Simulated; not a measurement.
# Straining NaFeN (P6_3mc): density functionals against G0W0, part 2 of 3

Aim: how the gap of NaFeN (P6_3mc) follows strain, by a semilocal functional, a hybrid and G0W0.

A semilocal functional, HSE06 and G0W0, plane waves, PAW. Known limits of the many-body steps: not at the basis limit; mesh may overstate the screening; no spin polarisation; d states lean on the start; coarse k mesh.

So far. Step 11 (Hydrostatic -1.0 %: PBE): The gap is indirect, with the least direct gap 0.28 eV higher. The pressure of 7 GPa says that this functional would expand the cell; it is kept. Step 12 (Hydrostatic -1.0 %: G0W0): The gap on the mesh goes from 0.35 eV to 0.71 eV, a correction of +0.37 eV. Between the two edge states, bare exchange in place of the xc potential would open the gap by 6.21 eV, and correlation takes back 5.84 eV.

In doubt: one-shot GW on d or f shells is unsure (steps 16, 20), so the values of those runs are not to be relied on.

## Step 13: Hydrostatic -1.0 %: HSE06

This step: DFT, HSE06, plane waves, PAW; PAW set soft_1.

input.yaml

```yaml
crystal:
  lattice:
    - [2.9494066998, 0.0, 0.0]
    - [-1.4747033499, 2.5542611281, 0.0]
    - [0.0, 0.0, 9.5808148524]
  atoms:
    - { symbol: Na, position: [0.6666666667, 0.3333333333, 0.7628827761] }
    - { symbol: Na, position: [0.3333333333, 0.6666666667, 0.2628827761] }
    - { symbol: Fe, position: [0.0, 0.0, 0.5160714301] }
    - { symbol: Fe, position: [0.0, 0.0, 0.0160714301] }
    - { symbol: "N", position: [0.3333333333, 0.6666666667, 0.5656857939] }
    - { symbol: "N", position: [0.6666666667, 0.3333333333, 0.0656857939] }
kpoints:
  mp_grid: { grid: [6, 6, 2] }
  band_path:
    path:
      - [0.0, 0.0, 0.0]
      - [0.5, 0.0, 0.0]
      - [0.33333333, 0.33333333, 0.0]
      - [0.0, 0.0, 0.5]
      - [0.5, 0.0, 0.5]
      - [0.33333333, 0.33333333, 0.5]
      - [0.1666666667, 0.1666666667, 0.0]
    npoints: 1
hamiltonian:
  xc: hse06
  pseudopotentials: { kind: paw, paw: { folder: soft_1 } }
scf:
  occupations: { method: fixed }
  n_extra_bands: 6
output:
  eigenvalues: true
```

Command:

```console
$ dft run input.yaml --threads 2 --pin off --max-ram 92160MiB --backend cuda --events-out ev --progress --plain --runs-dir out --devices 1 --max-vram 13GiB
```

It took 30 s on 1 × NVIDIA H100 80GB HBM3 (shared by 6 runs) with 2 threads of AMD EPYC 7R13 (Zen 3), shared host; peak memory 1.3 GiB; 45 s of CPU time.

Numbers from this step:

- gap: 1.255 eV
- valence top at: k = (0.167, 0.167, 0.000)
- conduction bottom at: M
- least direct gap: 1.623 eV

The gap stands +0.91 eV against PBE, and the conduction bottom moves to (0.500, 0.000, 0.000).

## Step 14: Uniaxial along z +1.5 %: relaxing the ions

This step: DFT, PBE, plane waves, PAW; PAW set soft_1.

The cell differs from the one that the last finished run ended in (a 2.949 → 2.979 Å, b 2.949 → 2.979 Å, c 9.581 → 9.823 Å).

input.yaml

```yaml
crystal:
  lattice:
    - [2.9791986867, 0.0, 0.0]
    - [-1.4895993434, 2.5800617456, 0.0]
    - [0.0, 0.0, 9.8227546214]
  atoms:
    - { symbol: Na, position: [0.6666666667, 0.3333333333, 0.7624359066] }
    - { symbol: Na, position: [0.3333333333, 0.6666666667, 0.2624359066] }
    - { symbol: Fe, position: [0.0, 0.0, 0.5171828337] }
    - { symbol: Fe, position: [0.0, 0.0, 0.0171828337] }
    - { symbol: "N", position: [0.3333333333, 0.6666666667, 0.5650212597] }
    - { symbol: "N", position: [0.6666666667, 0.3333333333, 0.0650212597] }
kpoints:
  mp_grid: { grid: [9, 9, 2] }
hamiltonian:
  xc: pbe
  pseudopotentials: { kind: paw, paw: { folder: soft_1 } }
scf:
  occupations: { method: fermi_dirac, width: 0.02 }
relax:
  f_tol: 0.01
```

Elapsed: 6 s, on 1 × NVIDIA H100 80GB HBM3 (shared by 6 runs) with 2 threads; peak memory 0.97 GiB; 6.2 s of CPU time.

Hardly anything moved in the relaxation; the energy changed by under 0.2 meV an atom.

## Step 15: Uniaxial along z +1.5 %: PBE

input.yaml

```yaml
crystal:
  lattice:
    - [2.9791986867, 0.0, 0.0]
    - [-1.4895993434, 2.5800617456, 0.0]
    - [0.0, 0.0, 9.8227546214]
  atoms:
    - { symbol: Na, position: [0.6666666667, 0.3333333333, 0.7620825799] }
    - { symbol: Na, position: [0.3333333333, 0.6666666667, 0.2620825799] }
    - { symbol: Fe, position: [0.0, 0.0, 0.5175752407] }
    - { symbol: Fe, position: [0.0, 0.0, 0.0175752407] }
    - { symbol: "N", position: [0.3333333333, 0.6666666667, 0.5649821794] }
    - { symbol: "N", position: [0.6666666667, 0.3333333333, 0.0649821794] }
kpoints:
  mp_grid: { grid: [12, 12, 4] }
  band_path:
    path:
      - [0.0, 0.0, 0.0]
      - [0.5, 0.0, 0.0]
      - [0.33333333, 0.33333333, 0.0]
      - [0.0, 0.0, 0.5]
      - [0.5, 0.0, 0.5]
      - [0.33333333, 0.33333333, 0.5]
      - [0.1666666667, 0.1666666667, 0.0]
    npoints: 1
hamiltonian:
  xc: pbe
  pseudopotentials: { kind: paw, paw: { folder: soft_1 } }
scf:
  occupations: { method: fermi_dirac, width: 0.02 }
  n_extra_bands: 6
output:
  eigenvalues: true
  forces: true
  stress: true
```

Elapsed: 5.8 s, on 1 × NVIDIA H100 80GB HBM3 (shared by 6 runs) with 2 threads; peak memory 0.95 GiB; 7.8 s of CPU time.

Numbers from this step:

```
pressure             : 2.201 GPa
gap                  : 0.3399 eV
valence top at       : k = (0.167, 0.167, 0.000)
conduction bottom at : H
least direct gap     : 0.6569 eV
```

The gap is indirect, with the least direct gap 0.32 eV higher.

## Step 16: Uniaxial along z +1.5 %: G0W0

This step: G0W0 on PBE, plane waves, PAW; PAW set soft_1.

input.yaml, the sections that differ from step 15:

```yaml
kpoints:
  mp_grid: { grid: [6, 6, 2] }
scf:
  occupations: { method: fixed }
gw:
  n_empty_bands: 279
  ecut_chi: 140
  qp_bands: [v2, c2]
  qp_kpoints: band_edges
  screening: { model: contour_deformation }
# crystal, hamiltonian: as in step 15
# output: removed
```

It took 29 s on 1 × NVIDIA H100 80GB HBM3 (shared by 6 runs) with 2 threads; peak memory 1.4 GiB; 41 s of CPU time.

This step gave:

```yaml
bands_summed: 309
rpa_eps_infinity_on_this_mesh_eigenvalues: 6.134, 34.10, 34.10
plane_waves_in_the_screening_matrix: 265
g0w0_gap_on_the_mesh: 0.7013 eV
k_of_the_valence_top: 0.1667, 0.1667, 0
k_of_the_conduction_bottom: 0.3333, 0.3333, -0.5
starting_gap_on_the_mesh: 0.3391 eV
least_direct_g0w0_gap_on_the_computed_points: 0.9597 eV
```

The gap on the mesh goes from 0.34 eV to 0.70 eV, a correction of +0.36 eV. Between the two edge states, bare exchange in place of the xc potential would open the gap by 6.31 eV, and correlation takes back 5.95 eV.

## Step 17: Uniaxial along z +1.5 %: HSE06

This step: DFT, HSE06, plane waves, PAW; PAW set soft_1.

input.yaml: that of step 16 with these lines changed.

```diff
@@ -14,4 +14,14 @@
   mp_grid: { grid: [6, 6, 2] }
+  band_path:
+    path:
+      - [0.0, 0.0, 0.0]
+      - [0.5, 0.0, 0.0]
+      - [0.33333333, 0.33333333, 0.0]
+      - [0.0, 0.0, 0.5]
+      - [0.5, 0.0, 0.5]
+      - [0.33333333, 0.33333333, 0.5]
+      - [0.1666666667, 0.1666666667, 0.0]
+    npoints: 1
 hamiltonian:
-  xc: pbe
+  xc: hse06
   pseudopotentials: { kind: paw, paw: { folder: soft_1 } }
@@ -19,7 +29,4 @@
   occupations: { method: fixed }
-gw:
-  n_empty_bands: 279
-  ecut_chi: 140
-  qp_bands: [v2, c2]
-  qp_kpoints: band_edges
-  screening: { model: contour_deformation }
+  n_extra_bands: 6
+output:
+  eigenvalues: true
```

Run time: 32 s. Hardware: 1 × NVIDIA H100 80GB HBM3 (shared by 6 runs) with 2 threads; peak memory 1.3 GiB.

Numbers from this step:

```yaml
gap: 1.207 eV
valence_top_at: k = (0.167, 0.167, 0.000)
conduction_bottom_at: M
least_direct_gap: 1.501 eV
```

The gap stands +0.87 eV against PBE, and the conduction bottom moves to (0.500, 0.000, 0.000).

## Step 18: Biaxial in xy +0.5 %: relaxing the ions

This step: DFT, PBE, plane waves, PAW; PAW set soft_1.

The cell differs from the one that the last finished run ended in (a 2.979 → 2.994 Å, b 2.979 → 2.994 Å, c 9.823 → 9.678 Å).

input.yaml

```yaml
crystal:
  lattice:
    - [2.9940946801, 0.0, 0.0]
    - [-1.4970473401, 2.5929620543, 0.0]
    - [0.0, 0.0, 9.67759076]
  atoms:
    - { symbol: Na, position: [0.6666666667, 0.3333333333, 0.7624359066] }
    - { symbol: Na, position: [0.3333333333, 0.6666666667, 0.2624359066] }
    - { symbol: Fe, position: [0.0, 0.0, 0.5171828337] }
    - { symbol: Fe, position: [0.0, 0.0, 0.0171828337] }
    - { symbol: "N", position: [0.3333333333, 0.6666666667, 0.5650212597] }
    - { symbol: "N", position: [0.6666666667, 0.3333333333, 0.0650212597] }
kpoints:
  mp_grid: { grid: [9, 9, 2] }
hamiltonian:
  xc: pbe
  pseudopotentials: { kind: paw, paw: { folder: soft_1 } }
scf:
  occupations: { method: fermi_dirac, width: 0.02 }
relax:
  f_tol: 0.01
output:
  write_density: true
  write_potential: true
  elf: true
  volumetric_format: npy
```

The job ended after 12 s (1 × NVIDIA H100 80GB HBM3 (shared by 6 runs) with 2 threads; peak memory 0.98 GiB; 12 s of CPU time).

No atom moved by 0.005 Å in the relaxation.

## Step 19: Biaxial in xy +0.5 %: PBE

input.yaml

```yaml
crystal:
  lattice:
    - [2.9940946801, 0.0, 0.0]
    - [-1.4970473401, 2.5929620543, 0.0]
    - [0.0, 0.0, 9.67759076]
  atoms:
    - { symbol: Na, position: [0.6666666667, 0.3333333333, 0.7623544223] }
    - { symbol: Na, position: [0.3333333333, 0.6666666667, 0.2623544223] }
    - { symbol: Fe, position: [0.0, 0.0, 0.5176462011] }
    - { symbol: Fe, position: [0.0, 0.0, 0.0176462011] }
    - { symbol: "N", position: [0.3333333333, 0.6666666667, 0.5646393766] }
    - { symbol: "N", position: [0.6666666667, 0.3333333333, 0.0646393766] }
kpoints:
  mp_grid: { grid: [12, 12, 4] }
  band_path:
    path:
      - [0.0, 0.0, 0.0]
      - [0.5, 0.0, 0.0]
      - [0.33333333, 0.33333333, 0.0]
      - [0.0, 0.0, 0.5]
      - [0.5, 0.0, 0.5]
      - [0.33333333, 0.33333333, 0.5]
      - [0.1666666667, 0.1666666667, 0.0]
    npoints: 1
hamiltonian:
  xc: pbe
  pseudopotentials: { kind: paw, paw: { folder: soft_1 } }
scf:
  occupations: { method: fermi_dirac, width: 0.02 }
  n_extra_bands: 6
output:
  eigenvalues: true
  forces: true
  stress: true
  write_density: true
  write_potential: true
  elf: true
  volumetric_format: npy
```

It took 12 s on 1 × NVIDIA H100 80GB HBM3 (shared by 6 runs) with 2 threads; peak memory 0.96 GiB.

Numbers from this step:

- pressure: 1.796 GPa
- gap: 0.3269 eV
- valence top at: k = (0.167, 0.167, 0.000)
- conduction bottom at: H
- least direct gap: 0.7171 eV

The gap is indirect, with the least direct gap 0.39 eV higher.

## Step 20: Biaxial in xy +0.5 %: G0W0

This step: G0W0 on PBE, plane waves, PAW; PAW set soft_1.

input.yaml, the sections that differ from step 19:

```yaml
kpoints:
  mp_grid: { grid: [6, 6, 2] }
scf:
  occupations: { method: fixed }
gw:
  n_empty_bands: 279
  ecut_chi: 140
  qp_bands: [v2, c2]
  qp_kpoints: band_edges
  screening: { model: contour_deformation }
# crystal, hamiltonian: as in step 19
# output: removed
```

It took 39 s on 1 × NVIDIA H100 80GB HBM3 (shared by 6 runs) with 2 threads; peak memory 1.4 GiB; 58 s of CPU time.

Numbers from this step:

```
bands summed                                 : 309
RPA ε∞ on this mesh (eigenvalues)            : 6.068, 33.15, 33.15
plane waves in the screening matrix          : 265
G0W0 gap on the mesh                         : 0.6903 eV
k of the valence top                         : 0.1667, 0.1667, 0
k of the conduction bottom                   : 0.3333, 0.3333, 0
starting gap on the mesh                     : 0.3259 eV
least direct G0W0 gap on the computed points : 1.021 eV
```

The gap on the mesh goes from 0.33 eV to 0.69 eV, a correction of +0.36 eV. Between the two edge states, bare exchange in place of the xc potential would open the gap by 6.42 eV, and correlation takes back 6.06 eV.

## Step 21: Biaxial in xy +0.5 %: HSE06

This step: DFT, HSE06, plane waves, PAW; PAW set soft_1.

input.yaml: that of step 20 with these lines changed.

```diff
@@ -14,4 +14,14 @@
   mp_grid: { grid: [6, 6, 2] }
+  band_path:
+    path:
+      - [0.0, 0.0, 0.0]
+      - [0.5, 0.0, 0.0]
+      - [0.33333333, 0.33333333, 0.0]
+      - [0.0, 0.0, 0.5]
+      - [0.5, 0.0, 0.5]
+      - [0.33333333, 0.33333333, 0.5]
+      - [0.1666666667, 0.1666666667, 0.0]
+    npoints: 1
 hamiltonian:
-  xc: pbe
+  xc: hse06
   pseudopotentials: { kind: paw, paw: { folder: soft_1 } }
@@ -19,7 +29,4 @@
   occupations: { method: fixed }
-gw:
-  n_empty_bands: 279
-  ecut_chi: 140
-  qp_bands: [v2, c2]
-  qp_kpoints: band_edges
-  screening: { model: contour_deformation }
+  n_extra_bands: 6
+output:
+  eigenvalues: true
```

Run time: 34 s. Hardware: 1 × NVIDIA H100 80GB HBM3 (shared by 6 runs) with 2 threads; peak memory 1.3 GiB; 47 s of CPU time.

Numbers from this step:

| Quantity | Value |
| --- | --- |
| gap | 1.155 eV |
| valence top at | k = (0.167, 0.167, 0.000) |
| conduction bottom at | M |
| least direct gap | 1.451 eV |

The gap stands +0.83 eV against PBE, and the conduction bottom moves to (0.500, 0.000, 0.000).

## Step 22: Uniaxial along x -1.0 %: relaxing the ions

This step: DFT, PBE, plane waves, PAW; PAW set soft_1.

The cell differs from the one that the last finished run ended in (a 2.994 → 2.949 Å, b 2.994 → 2.972 Å, γ 120.0 → 119.8°).

input.yaml

```yaml
crystal:
  lattice:
    - [2.9494066998, 0.0, 0.0]
    - [-1.4747033499, 2.5800617456, 0.0]
    - [0.0, 0.0, 9.67759076]
  atoms:
    - { symbol: Na, position: [0.6666666667, 0.3333333333, 0.7624359066] }
    - { symbol: Na, position: [0.3333333333, 0.6666666667, 0.2624359066] }
    - { symbol: Fe, position: [0.0, 0.0, 0.5171828337] }
    - { symbol: Fe, position: [0.0, 0.0, 0.0171828337] }
    - { symbol: "N", position: [0.3333333333, 0.6666666667, 0.5650212597] }
    - { symbol: "N", position: [0.6666666667, 0.3333333333, 0.0650212597] }
kpoints:
  mp_grid: { grid: [9, 9, 2] }
hamiltonian:
  xc: pbe
  pseudopotentials: { kind: paw, paw: { folder: soft_1 } }
scf:
  occupations: { method: fermi_dirac, width: 0.02 }
relax:
  f_tol: 0.01
output:
  write_density: true
  write_potential: true
  elf: true
  volumetric_format: npy
```

Wall time 19 s (1 × NVIDIA H100 80GB HBM3 (shared by 6 runs) with 2 threads); peak memory 1 GiB; 21 s of CPU time.

Relaxation path:

| step | energy less that of the first step (eV) | largest force component (eV/Å) |
| --- | --- | --- |
| 1 | 0.0000 | 0.1270 |
| 2 | -0.0011 | 0.0928 |
| 3 | -0.0015 | 0.0359 |
| 4 | -0.0016 | 0.0063 |
| 5 | -0.0016 | 0.0063 |

Forces are held to the 4 operations that the run works with; a distortion that breaks them can't arise in this run.

Final coordinates:

```xyz
6
Lattice="2.9494 0.0000 0.0000 -1.4747 2.5801 0.0000 0.0000 0.0000 9.6776" Properties=species:S:1:pos:R:3 pbc="T T T"
Na    1.4747    0.8661    7.3795
Na    0.0000    1.7140    2.5407
Fe    0.0000    0.0063    5.0010
Fe    0.0000   -0.0063    0.1622
N     0.0000    1.7204    5.4712
N     1.4747    0.8597    0.6324
```

[end of part 2 of 3]

[Paths, hosts, dates, memory and timing lines, banners, echoed tables and standing remarks are left out of the program output.]

[Logs are printed without paths, hosts, clocks, repeated set-up lines and the standing remarks that a program may print on its own settings, such as how far it seeks lower states.]

[Runs of the session that timed out or met a known fault of the program may be left out.]

[Cells called generated may have been cut or substituted from an entry of the Crystallography Open Database or the Materials Project.]

[Hosts, paths, dates, database ids (printed as entryN), source tags and the programs' standing remarks are cut or masked in the printed files.]
